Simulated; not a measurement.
## The vacancy V_S (site 2) in SrAl2S4 (Cccm) at charge +2

Aim: the structure, spin and electronic states of V_S (site 2) in SrAl2S4 (Cccm) with charge +2. The model is a cell of 56 host atoms with 1 S taken out.

Calculated with an electronic-structure code; plane-wave PAW DFT, PBEsol; relaxation and single points of a defect supercell at fixed charge in a uniform background.

**1. The starting structure**

The cell holds 55 atoms: 8 Sr, 16 Al and 31 S. Cell: a = 14.695 Å, b = 11.978 Å, c = 11.937 Å, α = 75.8°, β = 52.2°, γ = 52.0°. It derives from SrAl2S4 (space group Cccm). Nearest the centre at fractional (0.417, 0.417, 0.833): Al12 at 2.27 Å, Al14 at 2.27 Å, Sr6 at 3.11 Å, Sr8 at 3.11 Å, S48 at 3.44 Å, S52 at 3.45 Å, S49 at 3.45 Å, S30 at 3.75 Å. The cell carries charge +2.

Screening for the image-charge correction: ε∞ = (5.15, 4.65, 4.64), ε0 = (9.32, 8.46, 7.92), from a response run on this crystal (DFPT, PBEsol) at that run's own cell.

The cell's shortest repeat is 11.8 Å.

**2. Relaxing the atoms, PBEsol**

Random displacements of about 0.05 Å break the site symmetry at the start, so that the relaxation can reach a distorted minimum if there is one. Forces are taken at one point at (¼, ¼, ¼). The cell holds 2 electrons fewer than the neutral one, with a uniform background that keeps it neutral on the whole.

Input file qp2.relax/input.yaml:

```yaml
crystal:
  lattice:
    - [0.0, 10.36681709, 10.41477452]
    - [5.91708563, 0.0, 10.41477452]
    - [5.91708563, 10.36681709, 0.0]
  atoms:
    - { symbol: Sr, position: [0.375, 0.875, 0.125] }
    - { symbol: Sr, position: [0.375, 0.875, 0.625] }
    - { symbol: Sr, position: [0.875, 0.375, 0.125] }
    - { symbol: Sr, position: [0.875, 0.375, 0.625] }
    - { symbol: Sr, position: [0.125, 0.625, 0.375] }
    - { symbol: Sr, position: [0.125, 0.625, 0.875] }
    - { symbol: Sr, position: [0.625, 0.125, 0.375] }
    - { symbol: Sr, position: [0.625, 0.125, 0.875] }
    - { symbol: Al, position: [0.11860939, 0.88139061, 0.11981368] }
    - { symbol: Al, position: [0.11860939, 0.88139061, 0.61981368] }
    - { symbol: Al, position: [0.61860939, 0.38139061, 0.11981368] }
    - { symbol: Al, position: [0.61860939, 0.38139061, 0.61981368] }
    - { symbol: Al, position: [0.38139061, 0.61860939, 0.38018632] }
    - { symbol: Al, position: [0.38139061, 0.61860939, 0.88018632] }
    - { symbol: Al, position: [0.88139061, 0.11860939, 0.38018632] }
    - { symbol: Al, position: [0.88139061, 0.11860939, 0.88018632] }
    - { symbol: Al, position: [0.36981368, 0.13018632, 0.36860939] }
    - { symbol: Al, position: [0.36981368, 0.13018632, 0.86860939] }
    - { symbol: Al, position: [0.86981368, 0.63018632, 0.36860939] }
    - { symbol: Al, position: [0.86981368, 0.63018632, 0.86860939] }
    - { symbol: Al, position: [0.13018632, 0.36981368, 0.13139061] }
    - { symbol: Al, position: [0.13018632, 0.36981368, 0.63139061] }
    - { symbol: Al, position: [0.63018632, 0.86981368, 0.13139061] }
    - { symbol: Al, position: [0.63018632, 0.86981368, 0.63139061] }
    - { symbol: S, position: [0.32363615, 0.67636385, 0.09106717] }
    - { symbol: S, position: [0.32363615, 0.67636385, 0.59106717] }
    - { symbol: S, position: [0.82363615, 0.17636385, 0.09106717] }
    - { symbol: S, position: [0.82363615, 0.17636385, 0.59106717] }
    - { symbol: S, position: [0.17636385, 0.82363615, 0.40893283] }
    - { symbol: S, position: [0.17636385, 0.82363615, 0.90893283] }
    - { symbol: S, position: [0.67636385, 0.32363615, 0.40893283] }
    - { symbol: S, position: [0.67636385, 0.32363615, 0.90893283] }
    - { symbol: S, position: [0.34106717, 0.15893283, 0.07363615] }
    - { symbol: S, position: [0.34106717, 0.15893283, 0.57363615] }
    - { symbol: S, position: [0.84106717, 0.65893283, 0.07363615] }
    - { symbol: S, position: [0.84106717, 0.65893283, 0.57363615] }
    - { symbol: S, position: [0.15893283, 0.34106717, 0.42636385] }
    - { symbol: S, position: [0.15893283, 0.34106717, 0.92636385] }
    - { symbol: S, position: [0.65893283, 0.84106717, 0.42636385] }
    - { symbol: S, position: [0.65893283, 0.84106717, 0.92636385] }
    - { symbol: S, position: [0.41743096, 0.91743096, 0.33256904] }
    - { symbol: S, position: [0.41743096, 0.91743096, 0.83256904] }
    - { symbol: S, position: [0.91743096, 0.41743096, 0.33256904] }
    - { symbol: S, position: [0.91743096, 0.41743096, 0.83256904] }
    - { symbol: S, position: [0.08256904, 0.08256904, 0.16743096] }
    - { symbol: S, position: [0.08256904, 0.08256904, 0.66743096] }
    - { symbol: S, position: [0.58256904, 0.58256904, 0.16743096] }
    - { symbol: S, position: [0.58256904, 0.58256904, 0.66743096] }
    - { symbol: S, position: [0.08256904, 0.58256904, 0.16743096] }
    - { symbol: S, position: [0.08256904, 0.58256904, 0.66743096] }
    - { symbol: S, position: [0.58256904, 0.08256904, 0.16743096] }
    - { symbol: S, position: [0.58256904, 0.08256904, 0.66743096] }
    - { symbol: S, position: [0.41743096, 0.41743096, 0.33256904] }
    - { symbol: S, position: [0.91743096, 0.91743096, 0.33256904] }
    - { symbol: S, position: [0.91743096, 0.91743096, 0.83256904] }
  host:
    repeats: [1, 1, 1]
    atoms:
      - { symbol: Sr, position: [0.375, 0.875, 0.125] }
      - { symbol: Sr, position: [0.375, 0.875, 0.625] }
      # ... 54 more atoms of the perfect host
total_charge: 2
basis:
  ecutwfc: 420
  xc_grid: 2
hamiltonian:
  xc: pbesol
kpoints:
  mp_grid: { grid: [1, 1, 1], shift: [0.25, 0.25, 0.25] }
scf:
  occupations: { method: fixed }
  max_iter: 80
output:
  forces: true
  charged_corrections:
    epsilon: [5.15, 4.65, 4.64]
    static_epsilon: [9.32, 8.46, 7.92]
    defect_position: [0.417431, 0.417431, 0.832569]
relax:
  f_tol: 0.02
  max_steps: 80
  random_displacement: { amplitude: 0.05, seed: 1855 }
checkpoint:
  write: "../qp2.relax.run"
  compress: false
  write_wavefunctions: true
  write_every: 100000
```

Command:

```
dft run input.yaml --threads 4 --pin off --max-ram 7536MiB --backend cpu --events-out ev --progress --plain --runs-dir out
```

Numbers of over 12 decimals in the logs are rounded to 6 here.

Output:

```text
[... repeated set-up lines and file paths are left out, and long positions are rounded to six places ...]
Engine: dft, aarch64-unknown-linux-gnu
Pseudopotentials: kind: paw
Pseudopotential: Sr, paw, valence charge 10, recommended cutoff 420 eV (normal), Sr.paw
Pseudopotential: Al, paw, valence charge 3, recommended cutoff 420 eV (normal), Al.paw
Pseudopotential: S, paw, valence charge 6, recommended cutoff 420 eV (normal), S.paw
Functional definition: PBEsol
  exchange = pbesol_x
  correlation = pbesol_c
Crystal: 55 atoms, lattice volume = 1277.713 Å³
Basis set: ecut = 420 eV, 24919 PW (Γ), exchange–correlation on 200×162×160 points (8 copies of the dense FFT grid, shifted against one another)
Bands: 211, of which v1, the nominal top of the filled ones, is band 156 counted from 1 (155 counted from 0)
Symmetry: 1 space group operations
k-points: 1
Non-local potential: Sr, projectors of the file, l = 0: 3, l = 1: 2, l = 2: 2
Non-local potential: Al, projectors of the file, l = 0: 2, l = 1: 2, l = 2: 1
Non-local potential: S, projectors of the file, l = 0: 2, l = 1: 2, l = 2: 2
PAW form: soft (Blöchl's): semilocal exchange-correlation on the pseudo side does not see the compensation charge
PAW frozen core: Sr, regenerated for the run's functional, and the local potential with it (the file was generated under x = pbe(κ = 0.804, μ = 0.219515), c = pbe(β = 0.066725))
PAW frozen core: Al, regenerated for the run's functional, and the local potential with it (the file was generated under x = pbe(κ = 0.804, μ = 0.219515), c = pbe(β = 0.066725))
PAW frozen core: S, regenerated for the run's functional, and the local potential with it (the file was generated under x = pbe(κ = 0.804, μ = 0.219515), c = pbe(β = 0.066725))
PAW one-centre angular grid: Sr, 110 points (default); XC on 64 Gauss nodes
PAW one-centre angular grid: Al, 110 points (default); XC on 64 Gauss nodes
PAW one-centre angular grid: S, 110 points (default); XC on 64 Gauss nodes
Initial density: superposition of atomic densities (neutral atoms scaled as one to the charged cell's electrons: chi_scale 0, normalization atom), corrected by the library's trained network
Initial wavefunctions: pseudopotential atomic-orbital guess
Functional: x = pbesol(κ = 0.804, μ = 0.123457), c = pbesol(β = 0.046)
SCF iter   1: F=—  HF=-63852.236503 eV  |F-HF|=—  |Δ(HF+E_count)|=         —  Δρ=8.56e-3  dr2=6.01e0  ethr=1.77e-3  ⟨swp⟩=6.0  Hψ=976  notcnv=0  defer=53
preconditioner: auto → Resta (q_TF=auto, 2.157 Å⁻¹)  ε∞=3.4  [insulator: Δε(μ)=1.648 eV  Ē_g=11.561 eV  n_scr=192 (ndim 8)  ℏωp=17.9 eV  f_vac=0.038  ε∞_Penn≈3.4]
SCF iter   2: F=—  HF=-63850.735941 eV  |F-HF|=—  |Δ(HF+E_count)|=    1.50e0  Δρ=4.76e-3  dr2=1.22e0  ethr=1.77e-3  ⟨swp⟩=4.0  Hψ=228  notcnv=0  defer=53
SCF iter   3: F=—  HF=-63850.596065 eV  |F-HF|=—  |Δ(HF+E_count)|=   1.40e-1  Δρ=8.65e-3  dr2=5.96e0  ethr=3.90e-4  ⟨swp⟩=4.0  Hψ=296  notcnv=0  defer=53  recentre
SCF iter   4: F=—  HF=-63850.582719 eV  |F-HF|=—  |Δ(HF+E_count)|=   1.33e-2  Δρ=3.35e-3  dr2=8.62e-1  ethr=3.90e-4  ⟨swp⟩=3.0  Hψ=223  notcnv=0  defer=53
SCF iter   5: F=—  HF=-63850.460909 eV  |F-HF|=—  |Δ(HF+E_count)|=   1.22e-1  Δρ=2.08e-3  dr2=3.54e-1  ethr=2.76e-4  ⟨swp⟩=3.0  Hψ=169  notcnv=0  defer=53
SCF iter   6: F=—  HF=-63850.419077 eV  |F-HF|=—  |Δ(HF+E_count)|=   4.18e-2  Δρ=1.39e-3  dr2=1.53e-1  ethr=1.13e-4  ⟨swp⟩=3.0  Hψ=222  notcnv=0  defer=53
SCF iter   7: F=—  HF=-63850.403645 eV  |F-HF|=—  |Δ(HF+E_count)|=   1.54e-2  Δρ=6.69e-4  dr2=3.99e-2  ethr=4.92e-5  ⟨swp⟩=2.0  Hψ=167  notcnv=0  defer=53
SCF iter   8: F=—  HF=-63850.402115 eV  |F-HF|=—  |Δ(HF+E_count)|=   1.53e-3  Δρ=7.88e-4  dr2=4.92e-2  ethr=1.28e-5  ⟨swp⟩=3.0  Hψ=170  notcnv=0  defer=53
SCF iter   9: F=—  HF=-63850.400534 eV  |F-HF|=—  |Δ(HF+E_count)|=   1.58e-3  Δρ=1.85e-4  dr2=1.78e-3  ethr=1.28e-5  ⟨swp⟩=2.0  Hψ=166  notcnv=0  defer=53
SCF iter  10: F=—  HF=-63850.401614 eV  |F-HF|=—  |Δ(HF+E_count)|=   1.08e-3  Δρ=2.04e-4  dr2=2.93e-3  ethr=5.70e-7  ⟨swp⟩=1.0  Hψ=211  notcnv=0  defer=53
SCF iter  11: F=—  HF=-63850.401530 eV  |F-HF|=—  |Δ(HF+E_count)|=   8.42e-5  Δρ=1.57e-4  dr2=1.87e-3  ethr=5.70e-7  ⟨swp⟩=1.0  Hψ=165  notcnv=0  defer=53
SCF iter  12: F=—  HF=-63850.401429 eV  |F-HF|=—  |Δ(HF+E_count)|=   1.00e-4  Δρ=5.45e-5  dr2=2.42e-4  ethr=5.70e-7  ⟨swp⟩=1.0  Hψ=165  notcnv=0  defer=53
SCF iter  13: F=—  HF=-63850.401417 eV  |F-HF|=—  |Δ(HF+E_count)|=   1.28e-5  Δρ=1.58e-5  dr2=1.99e-5  ethr=7.77e-8  ⟨swp⟩=1.0  Hψ=165  notcnv=0  defer=53
SCF iter  14: F=-63850.401416 eV  HF=-63850.401416 eV  |F-HF|=1.14e-7  |Δ(HF+E_count)|=   8.48e-7  Δρ=1.92e-6  dr2=1.65e-7  ethr=3.21e-9  ⟨swp⟩=4.0  Hψ=572  notcnv=0
SCF 1 converged in 14 iterations: F = -63850.401416 eV  dr2 = 1.65e-7
  greatest PAW one-centre occupation: 0.986 electrons in one spin orbital (limit 2), on the Sr atom at site 5 (counted from 0), in its partial waves of l = 0
relax step   1: F+E_penalty+E_count = -63850.40141561 eV  Δ(F+E_penalty+E_count) = +0.000e0 eV  max|allowed force component| = 2.482e0 eV/Å  Δτ_max = 0.0000 Å  (14 SCF iters, dr2 threshold 1.00e-5 eV, accepted)
[... the SCF cycles and remarks between the steps are left out from here to the last step ...]
relax step   2: F+E_penalty+E_count = -63851.91808523 eV  Δ(F+E_penalty+E_count) = -1.517e0 eV  max|allowed force component| = 1.437e0 eV/Å  Δτ_max = 0.1935 Å  (6 SCF iters, dr2 threshold 1.00e-4 eV, accepted)
relax step   3: F+E_penalty+E_count = -63852.46845942 eV  Δ(F+E_penalty+E_count) = -5.504e-1 eV  max|allowed force component| = 6.542e-1 eV/Å  Δτ_max = 0.1948 Å  (6 SCF iters, dr2 threshold 1.00e-4 eV, accepted)
relax step   4: F+E_penalty+E_count = -63852.68695712 eV  Δ(F+E_penalty+E_count) = -2.185e-1 eV  max|allowed force component| = 4.499e-1 eV/Å  Δτ_max = 0.1946 Å  (6 SCF iters, dr2 threshold 8.86e-5 eV, accepted)
relax step   5: F+E_penalty+E_count = -63852.83391823 eV  Δ(F+E_penalty+E_count) = -1.470e-1 eV  max|allowed force component| = 2.312e-1 eV/Å  Δτ_max = 0.1954 Å  (6 SCF iters, dr2 threshold 4.19e-5 eV, accepted)
relax step   6: F+E_penalty+E_count = -63852.96482018 eV  Δ(F+E_penalty+E_count) = -1.309e-1 eV  max|allowed force component| = 2.637e-1 eV/Å  Δτ_max = 0.1925 Å  (6 SCF iters, dr2 threshold 1.41e-5 eV, accepted)
relax step   7: F+E_penalty+E_count = -63853.06447430 eV  Δ(F+E_penalty+E_count) = -9.965e-2 eV  max|allowed force component| = 1.601e-1 eV/Å  Δτ_max = 0.1930 Å  (6 SCF iters, dr2 threshold 1.84e-5 eV, accepted)
relax step   8: F+E_penalty+E_count = -63853.05905014 eV  Δ(F+E_penalty+E_count) = +5.424e-3 eV  max|allowed force component| = 1.508e-1 eV/Å  Δτ_max = 0.0965 Å  (5 SCF iters, dr2 threshold 9.46e-6 eV, rejected (line search))
relax step   9: F+E_penalty+E_count = -63853.07600197 eV  Δ(F+E_penalty+E_count) = -1.153e-2 eV  max|allowed force component| = 1.043e-1 eV/Å  Δτ_max = 0.0470 Å  (7 SCF iters, accepted)
relax step  10: F+E_penalty+E_count = -63853.07931902 eV  Δ(F+E_penalty+E_count) = -3.317e-3 eV  max|allowed force component| = 2.154e-2 eV/Å  Δτ_max = 0.0154 Å  (4 SCF iters, dr2 threshold 4.01e-6 eV, accepted)
SCF iter   1: F=—  HF=-63853.078815 eV  |F-HF|=—  |Δ(HF+E_count)|=         —  Δρ=2.34e-4  dr2=9.65e-4  ethr=2.74e-6  ⟨swp⟩=6.0  Hψ=403  notcnv=0  defer=53
SCF iter   2: F=—  HF=-63853.078609 eV  |F-HF|=—  |Δ(HF+E_count)|=   2.06e-4  Δρ=1.18e-4  dr2=2.01e-4  ethr=3.09e-7  ⟨swp⟩=2.0  Hψ=346  notcnv=0  defer=53
SCF iter   3: F=—  HF=-63853.078548 eV  |F-HF|=—  |Δ(HF+E_count)|=   6.13e-5  Δρ=2.40e-5  dr2=7.98e-6  ethr=6.45e-8  ⟨swp⟩=2.0  Hψ=305  notcnv=0  defer=52
SCF iter   4: F=—  HF=-63853.079578 eV  |F-HF|=—  |Δ(HF+E_count)|=   1.03e-3  Δρ=6.08e-6  dr2=7.31e-7  ethr=2.56e-9  ⟨swp⟩=2.0  Hψ=313  notcnv=0  defer=48
SCF iter   5: F=-63853.079578 eV  HF=-63853.079578 eV  |F-HF|=4.34e-8  |Δ(HF+E_count)|=   1.74e-7  Δρ=1.85e-6  dr2=8.15e-8  ethr=3.21e-11  ⟨swp⟩=5.0  Hψ=721  notcnv=0
SCF 11 converged in 5 iterations: F = -63853.079578 eV  dr2 = 8.15e-8
relax step  11: F+E_penalty+E_count = -63853.07957785 eV  Δ(F+E_penalty+E_count) = -2.588e-4 eV  max|allowed force component| = 1.349e-2 eV/Å  Δτ_max = 0.0081 Å  (5 SCF iters, accepted)
NSCF: frozen V_eff on 1 k-points
the band table was solved once a step of the walk had ended and its energy, with any forces and stress, was formed, with the checks that follow a solve (1188 applications of the Hamiltonian). They found nothing against the state; [...]
SCF converged after 5 iterations
Free energy (F): -63853.079578 eV
Harris-Foulkes:  -63853.079578 eV  (|F-HF|=4.34e-8)
Internal energy: -63853.079578 eV  (E = F + TS)
E sigma→0 (E₀):  -63853.079578 eV
Fermi energy:    4.263280 eV
--- Per-component energies (eV) ---
  E_band       = -1036.731857
  E_kinetic    = 5655.670694
  E_local      = -10784.558965  (includes V_loc(G=0)·N_el)
  E_nonlocal   = 2670.625697
  E_hartree    = 3220.537182
  E_xc         = -4987.994882
  E_vxc        = -4473.114052  (∫ρ·V_xc dr)
  E_paw        = -46542.334562  (= ΣΔE_a)
  E_vpaw       = -546.433015  (= ΣTr[D̂ρ^β])
  E_aug_tail   = -0.000002  (compensation charges beyond the density's cutoff)
  E_ewald      = -13088.326172
  E_core_change = 3.301432  (= ΣΔE_core)
  E_smearing   = -0.000000  (= −TS)
  E_closure    = 0.000000  (closes the sum)
  E_deformation_potential = 24.214091  (in the stress; not in F)
  Σ components = -63853.079578   (vs F -63853.079578, Δ=0.00e0)
--- Forces (eV/Å), atoms counted from 1 ---
  atom   1  Sr     0.00264838     0.00709125    -0.00493354
  atom   2  Sr    -0.00180505     0.00083516    -0.00548720
  [... 3 atoms left out ...]
  atom   6  Sr    -0.00254456    -0.00036583     0.00406475
  [... 1 atom left out ...]
  atom   8  Sr    -0.00042972     0.00126707     0.00284875
  [... 3 atoms left out ...]
  atom  12  Al     0.00158008    -0.00029025    -0.00604772
  [... 1 atom left out ...]
  atom  14  Al    -0.00395738     0.00112568    -0.00523127
  [... 3 atoms left out ...]
  atom  18  Al     0.00599096     0.00659853     0.00560193
  [... 9 atoms left out ...]
  atom  28  S     -0.01099957    -0.00191219    -0.00110010
  [... 1 atom left out ...]
  atom  30  S      0.01349025     0.00092889    -0.00243879
  [... 17 atoms left out ...]
  atom  48  S      0.00167590     0.00037706     0.00346627
  atom  49  S      0.00606994     0.00273898    -0.00412198
  [... 2 atoms left out ...]
  atom  52  S     -0.00166248    -0.00421664    -0.00528578
  [... 3 atoms left out ...]
  max |Σ_I F_I| component: 4.89e-5 eV/Å
--- Charged-cell corrections in eV (Makov–Payne, q = +2.000 e, ε = [9.320, 8.460, 7.920]) ---
  F (periodic)     = -63853.079578  (uncorrected; the corrections below are reported, never added to it)
  E_corr1          = +0.892876  (monopole, q²α_M/2ε̄L, of the cell on which ε is isotropic)
  F Makov-Payne    = -63852.186702  (F + E_corr1; no measured alignment; for a localised charge, not one spread in a band: unchecked)
  no potential alignment in this run, which stands beside a crystal: run the host's input off dft write-host-input, and read the two finished runs by dft place-levels (neither reads a slab, a wire or a sheet, whose cell leaves a vacuum)
--- Band table (eV) ---
  k-point 0: bands = ["-29.4210", "-29.4170", "-29.1094", "-29.1081", [... 203 left out ...] "10.4400", "10.4731", "10.4933", "10.5600"]
--- Relaxed structure (11 steps of the walk, 10 accepted, 0 SCFs on fresh bases) ---
  F+E_penalty+E_count = -63853.07957785 eV   max|allowed force component| = 1.349e-2 eV/Å
  atoms:
    - { symbol: Sr, position: [0.366689, 0.876162, 0.141223] }
    - { symbol: Sr, position: [0.371063, 0.882109, 0.610892] }
    [... 3 atoms left out ...]
    - { symbol: Sr, position: [0.108030, 0.636277, 0.884886] }
    [... 1 atom left out ...]
    - { symbol: Sr, position: [0.635939, 0.108329, 0.871564] }
    [... 3 atoms left out ...]
    - { symbol: Al, position: [0.709966, 0.388817, 0.526601] }
    [... 1 atom left out ...]
    - { symbol: Al, position: [0.387922, 0.710509, 0.875554] }
    [... 3 atoms left out ...]
    - { symbol: Al, position: [0.361455, 0.125924, 0.878320] }
    [... 9 atoms left out ...]
    - { symbol: S, position: [0.826807, 0.181144, 0.585924] }
    [... 1 atom left out ...]
    - { symbol: S, position: [0.180332, 0.827402, 0.906856] }
    [... 17 atoms left out ...]
    - { symbol: S, position: [0.594089, 0.594919, 0.655973] }
    - { symbol: S, position: [0.081249, 0.571745, 0.169853] }
    [... 2 atoms left out ...]
    - { symbol: S, position: [0.571545, 0.080955, 0.678017] }
    [... 3 atoms left out ...]
```

The job ended after 2 min (4 threads of Arm Neoverse V1, shared host; peak memory 1.8 GiB; 7.7 min of CPU time).

Relaxation path:

```tsv
step	energy less that of the first step (eV)	largest force component (eV/Å)
1	0.0000	2.4820
2	-1.5167	1.4372
3	-2.0670	0.6542
4	-2.2855	0.4499
5	-2.4325	0.2312
6	-2.5634	0.2637
7	-2.6631	0.1601
8	-2.6576	0.1508
9	-2.6746	0.1043
10	-2.6779	0.0215
11	-2.6782	0.0135
```

Relaxation step 8 was tried and not accepted.

The atoms that moved most (Å, from the sites as typed, ahead of the random displacement, the mean shift of all atoms taken out):

```tsv
atom	dx	dy	dz	length
Al12	-0.511	-0.020	1.033	1.152
Al14	0.513	0.018	1.029	1.150
S48	0.002	-0.001	0.253	0.253
Sr2	-0.045	-0.188	0.037	0.197
Sr4	0.046	0.185	0.038	0.194
Sr8	-0.122	0.077	-0.056	0.154
Sr6	0.122	-0.075	-0.055	0.153
Sr3	-0.102	-0.084	-0.069	0.149
```

The largest force component ends at 0.0135 eV/Å, within the tolerance of 0.02 eV/Å. The energy fell by 2.68 eV, counted from the randomly displaced start.

Neighbours of the ideal centre at the end:

```tsv
atom	distance (Å)
Sr6	3.251
Sr8	3.251
Al12	3.390
Al14	3.392
S52	3.471
S49	3.471
S48	3.688
S28	3.776
S30	3.782
S26	3.817
S32	3.821
```

[end of part 1 of 2]

[Logs are printed without paths, hosts, clocks, repeated set-up lines and the standing remarks that a program may print on its own settings, such as how far it seeks lower states.]

[Hosts, paths, dates, database ids (printed as entryN), source tags and the programs' standing remarks are cut or masked in the printed files.]

[A defect's name tells the site on which it was built; relaxed atoms can leave that site.]

[For some hosts the program warned that the k-mesh of the response run may be too coarse for force constants and the static dielectric constant; such warnings are not shown here.]
